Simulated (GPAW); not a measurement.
# Dielectric function and optical constants of TiB, part 2 of 2

Aim: the dielectric function of TiB, and the optical constants that follow from it. The cell comes from an older database entry, whose edges can differ from later determinations, mostly by under a per cent.

GPAW 26.7.0; DFT, PBE, plane-wave PAW (GPAW data sets), scalar-relativistic, RPA, optical limit.

So far. Step 2 (Ground state): There are states at the Fermi level within the smearing, so the occupations stay smeared and the carriers get a Drude term.

The database entry behind the starting cell is an old determination (1949), so it need not match the best structure at ambient conditions.

**4. Dielectric function, RPA**

Local fields let the induced charge screen the field inside the cell, which as a rule lowers ε, most along directions where the density is uneven.

This step: DFT, PBE, plane-wave PAW (GPAW data sets), scalar-relativistic, RPA, optical limit (GPAW 26.7.0).

File df.py:

```python
from gpaw.response.df import DielectricFunction

df = DielectricFunction('full.gpw', frequencies={'type': 'nonlinear', 'domega0': 0.03, 'omega2': 8},
                        ecut=50,
                        eta=0.1,
                        nbands=20,
                        rate=0.2,
                        txt='df.txt')
for direction in ['x']:
    df.get_dielectric_function(xc='RPA', direction=direction, filename=f'df_{direction}.csv')
```

Command:

```
$ OMP_NUM_THREADS=1 python df.py
```

Numbers of over 12 decimals in the logs are rounded to 6 here.

The log of the run:

```text
Using integrator: PointIntegrator
NonLinearFrequencyDescriptor(from 0.000 to 88.070 eV, 529 points)
Nonperiodic BCs:  [False False False]
Using integrator: PointIntegrator
NonLinearFrequencyDescriptor(from 0.000 to 88.070 eV, 529 points)
Nonperiodic BCs:  [False False False]
Using integrator: PointIntegrator

Calculating chi0 body with:
    Ground state adapter containing:
    Number of spins: 1
    Number of kpoints: 13824
    Number of irreducible kpoints: 413
    Number of completely occupied states: 6
    Number of partially occupied states: 8

    Linear response parametrization:
    q_c: [0.0, 0.0, 0.0]
    Number of frequency points: 529
    Planewave cutoff: 50.0
    Number of bands: 20
    Number of planewaves: 15
    Broadening (eta): 0.1

Integrating chi0 body.

Symmetries of q_c:
    Direct symmetries (Uq -> q): 24
    Indirect symmetries (TUq -> q): 24
In total 48 allowed symmetries.

413 groups of equivalent kpoints. 97.012442% reduction.

Integral kind: spectral function

Calculating chi0 optical extensions with:
    Ground state adapter containing:
    Number of spins: 1
    Number of kpoints: 13824
    Number of irreducible kpoints: 413
    Number of completely occupied states: 6
    Number of partially occupied states: 8

    Linear response parametrization:
    Number of frequency points: 529
    Planewave cutoff: 50.0
    Number of bands: 20
    Number of planewaves: 15
    Broadening (eta): 0.1
Integrating chi0 head and wings.

Symmetries of q_c:
    Direct symmetries (Uq -> q): 24
    Indirect symmetries (TUq -> q): 24
In total 48 allowed symmetries.

413 groups of equivalent kpoints. 97.012442% reduction.

Integral kind: spectral function wings

Calculating drude chi0 with:
    Number of frequency points:529
    Plasma frequency decay rate: 0.2 eV

    Ground state adapter containing:
    Number of spins: 1
    Number of kpoints: 13824
    Number of irreducible kpoints: 413
    Number of completely occupied states: 6
    Number of partially occupied states: 8

Symmetries of q_c:
    Direct symmetries (Uq -> q): 24
    Indirect symmetries (TUq -> q): 24
In total 48 allowed symmetries.

413 groups of equivalent kpoints. 97.012442% reduction.

Integral kind: intraband
Plasma frequency:
[[6.4-0.j 0. -0.j 0. +0.j]
 [0. -0.j 6.4-0.j 0. +0.j]
 [0. +0.j 0. +0.j 6.4-0.j]]
```

The job ended after 11 s (1 thread of Intel Xeon Platinum 8375C at 2.90GHz (Ice Lake), shared host; peak memory 0.24 GiB).

Read-outs, printed or worked out from the files:

* main peak of the optical conductivity above 1 eV, first axis: 6.131 eV

Some rows of df_x.csv (energy; Re and Im without local fields; Re and Im with them):

```text
0.000000, 1105.641118, -0.000000, 1104.914476, -0.000000
0.555532, -55.474179, 91.035218, -55.952603, 91.028842
1.143969, -23.861098, 34.866331, -24.231716, 34.574947
1.768324, -8.237777, 16.711696, -8.477752, 16.560814
2.431988, -0.086885, 10.490120, -0.603638, 10.271913
3.138794, 1.504529, 12.677312, 1.161202, 11.936841
3.893091, 0.944664, 9.340015, 0.772874, 8.750339
4.699832, 3.332873, 10.346816, 3.084688, 8.895112
5.564682, -1.874544, 9.460254, -0.415087, 9.657674
6.494155, -2.176164, 5.721413, -2.629070, 6.623540
7.495775, -2.564359, 3.934366, -2.738447, 4.063694
8.578281, -1.758699, 4.927030, -1.825308, 5.140874
9.751884, -1.698474, 2.690679, -1.880152, 2.778050
11.028587, -0.837229, 2.162427, -1.055650, 2.272892
12.422601, -0.282027, 1.245945, -0.548313, 1.193266
13.950874, 0.937873, 3.017414, 0.794415, 2.544596
15.633783, -1.244327, 2.158554, -1.138201, 2.103547
17.496047, -0.467150, 0.906671, -0.502094, 0.856974
19.567954, 0.120558, 0.526020, 0.088983, 0.477208
```

The Im ε, E ∥ x has structure finer than the step of the table below, so its rows give means over 0.5 eV, whole bins alone (the curve runs from 0.619 to 19.9 eV). Peaks (eV: height): 3.26: 12.2, 4.93: 10.9, 8.39: 5.52, 14.22: 2.92.

The Im ε, E ∥ x by photon energy; means over each step:

photon energy (eV), Im ε, E ∥ x and a bar:
```
      1.0       49.3 ##############################
      1.5       21.9 #############
      2.0       13.7 ########
      2.5       10.7 ######
      3.0       11.3 #######
      3.5       10.2 ######
      4.0        8.5 #####
      4.5        8.5 #####
      5.0       10.4 ######
      5.5        9.7 ######
      6.0        9.1 #####
      6.5        7.1 ####
      7.0        6.3 ####
      7.5        4.1 ##
      8.0        3.9 ##
      8.5        5.2 ###
      9.0        4.1 ##
      9.5        3.3 ##
     10.0        2.7 #
     10.5        2.4 #
     11.0        2.2 #
     11.5        1.9 #
     12.0        1.4 #
     12.5        1.2 
     13.0        1.1 
     13.5        1.4 #
     14.0        2.6 #
     14.5        2.4 #
     15.0        2.1 #
     15.5        2.2 #
     16.0        1.4 #
     16.5        1.1 
     17.0        1.1 
     17.5        0.9 
     18.0        0.8 
     18.5        0.7 
     19.0        0.6 
     19.5        0.5
```

The Re ε, E ∥ x by photon energy:

| photon energy (eV) | Re ε, E ∥ x |
| --- | --- |
| 1.0 | -28.0 |
| 1.5 | -13.1 |
| 2.0 | -6.56 |
| 2.5 | -0.00782 |
| 3.0 | 1.55 |
| 3.5 | -0.527 |
| 4.0 | 0.669 |
| 4.5 | 1.99 |
| 5.0 | 0.908 |
| 5.5 | -0.284 |
| 6.0 | -1.29 |
| 6.5 | -2.60 |
| 7.0 | -2.98 |
| 7.5 | -2.72 |
| 8.0 | -0.691 |
| 8.5 | -1.52 |
| 9.0 | -2.18 |
| 9.5 | -2.22 |
| 10.0 | -1.61 |
| 10.5 | -1.58 |
| 11.0 | -1.03 |
| 11.5 | -1.27 |
| 12.0 | -0.911 |
| 12.5 | -0.445 |
| 13.0 | -0.0164 |
| 13.5 | 0.918 |
| 14.0 | 0.687 |
| 14.5 | -0.390 |
| 15.0 | -0.232 |
| 15.5 | -0.837 |
| 16.0 | -0.991 |
| 16.5 | -0.707 |
| 17.0 | -0.490 |
| 17.5 | -0.500 |
| 18.0 | -0.232 |
| 18.5 | -0.189 |
| 19.0 | -0.141 |
| 19.5 | 0.0486 |

The loss function −Im 1/ε at q → 0, E ∥ x has structure finer than the step of the table below, so its rows give means over 0.5 eV, whole bins alone (the curve runs from 0.619 to 19.9 eV). Peaks (eV: height): 13.17: 0.940, 19.57: 2.03.

The loss function −Im 1/ε at q → 0, E ∥ x by energy loss; means over each step:

energy loss (eV), loss function −Im 1/ε at q → 0, E ∥ x and a bar:
```
      1.0       0.02 
      1.5       0.03 
      2.0       0.06 #
      2.5       0.09 #
      3.0       0.09 #
      3.5       0.10 #
      4.0       0.12 ##
      4.5       0.11 ##
      5.0       0.09 #
      5.5       0.10 #
      6.0       0.11 #
      6.5       0.12 ##
      7.0       0.13 ##
      7.5       0.18 ###
      8.0       0.25 ####
      8.5       0.18 ###
      9.0       0.19 ###
      9.5       0.22 ###
     10.0       0.27 ####
     10.5       0.30 #####
     11.0       0.36 #####
     11.5       0.37 ######
     12.0       0.51 ########
     12.5       0.71 ###########
     13.0       0.90 ##############
     13.5       0.56 #########
     14.0       0.36 #####
     14.5       0.42 ######
     15.0       0.46 #######
     15.5       0.39 ######
     16.0       0.48 #######
     16.5       0.66 ##########
     17.0       0.75 ############
     17.5       0.87 ##############
     18.0       1.17 ##################
     18.5       1.25 ####################
     19.0       1.53 ########################
     19.5       1.90 ##############################
```

The refractive index n and extinction k by photon energy:

```csv
photon energy (eV),n,k
1.0,3.80,6.51
1.5,2.34,4.32
2.0,2.08,3.30
2.5,2.32,2.32
3.0,2.54,2.22
3.5,2.18,2.30
4.0,2.18,2.02
4.5,2.30,1.82
5.0,2.41,2.21
5.5,2.17,2.23
6.0,1.97,2.27
6.5,1.50,2.20
7.0,1.46,2.26
7.5,1.04,1.95
8.0,1.26,1.51
8.5,1.43,1.89
9.0,1.11,1.85
9.5,0.912,1.75
10.0,0.864,1.54
10.5,0.790,1.49
11.0,0.849,1.32
11.5,0.703,1.33
12.0,0.609,1.13
12.5,0.643,0.927
13.0,0.730,0.741
13.5,1.13,0.607
14.0,1.31,1.02
14.5,0.964,1.15
15.0,0.983,1.09
15.5,0.926,1.30
16.0,0.589,1.16
16.5,0.541,1.000
17.0,0.600,0.922
17.5,0.496,0.864
18.0,0.524,0.712
18.5,0.537,0.691
19.0,0.503,0.627
19.5,0.522,0.473
```

The Im ε, E ∥ x has structure finer than the step of the table below, so its rows give means over 0.5 eV, whole bins alone (the curve runs from 0.619 to 19.9 eV). Peaks (eV: height): without local fields 3.26: 12.9, 4.89: 12.8, 8.33: 5.34, 14.13: 3.33; with local fields 3.26: 12.2, 4.93: 10.9, 8.39: 5.52, 14.22: 2.92.

The Im ε, E ∥ x by photon energy; means over each step:

```csv
photon energy (eV),without local fields,with local fields
1.0,49.6,49.3
1.5,22.1,21.9
2.0,13.8,13.7
2.5,11.0,10.7
3.0,12.0,11.3
3.5,10.8,10.2
4.0,9.14,8.54
4.5,9.43,8.45
5.0,11.8,10.4
5.5,9.71,9.73
6.0,8.22,9.06
6.5,6.07,7.10
7.0,6.00,6.27
7.5,3.92,4.05
8.0,3.82,3.91
8.5,5.02,5.21
9.0,3.94,4.12
9.5,3.13,3.25
10.0,2.61,2.68
10.5,2.24,2.37
11.0,2.09,2.19
11.5,1.81,1.87
12.0,1.45,1.42
12.5,1.27,1.21
13.0,1.17,1.08
13.5,1.67,1.43
14.0,3.03,2.60
14.5,2.56,2.35
15.0,2.31,2.13
15.5,2.37,2.24
16.0,1.47,1.43
16.5,1.14,1.11
17.0,1.14,1.09
17.5,0.933,0.881
18.0,0.820,0.759
18.5,0.820,0.747
19.0,0.696,0.630
19.5,0.553,0.502
```

At chosen wavelengths:

```
wavelength (nm)     n      k  R (%)     1/α
           1064  2.97  5.634   75.0   15 nm
            800  2.38  4.163   66.9   15 nm
            532  2.05  2.562   48.3   17 nm
            450  2.34  2.221   41.8   16 nm
            405  2.58  2.251   42.3   14 nm
            308  2.16  2.010   38.4   12 nm
            193  1.52  2.307   48.0  6.7 nm
```

A polished face would reflect 51 % of daylight and look faintly orange (CIE x = 0.342, y = 0.346 under D65).

**5. Summary of results**

```yaml
main_peak_of_the_optical_conductivity_above_1_ev_first_axis: 6.13 eV
```

What this shows: At this level (PBE, RPA) TiB is a metal; it reflects 51 % at 550 nm. A polished face would reflect 51 % of daylight and look faintly orange (CIE x = 0.342, y = 0.346 under D65). The carriers' damping of 0.2 eV is typed, not computed; it shapes the response at the lowest energies. The sum runs over mesh points, so small or evenly spaced maxima can still be ripples of the mesh. In this version of GPAW the matrix elements of the optical limit are incomplete, which can lower ε − 1 by up to a tenth where first-row anions or d states rule, and shift it by more in d metals. GPAW's carrier term has the form −ωp²/(ω + i·rate)², which damps like twice the rate and fails at low energy, so the curves leave the lowest energies out.

[Machine, clock and banner lines and Python warnings are left out of the logs.]

[Logs are printed without paths, hosts, clocks, repeated set-up lines and the standing remarks that a program may print on its own settings, such as how far it seeks lower states.]

[Hosts, paths, dates, database ids (printed as entryN), source tags and the programs' standing remarks are cut or masked in the printed files.]
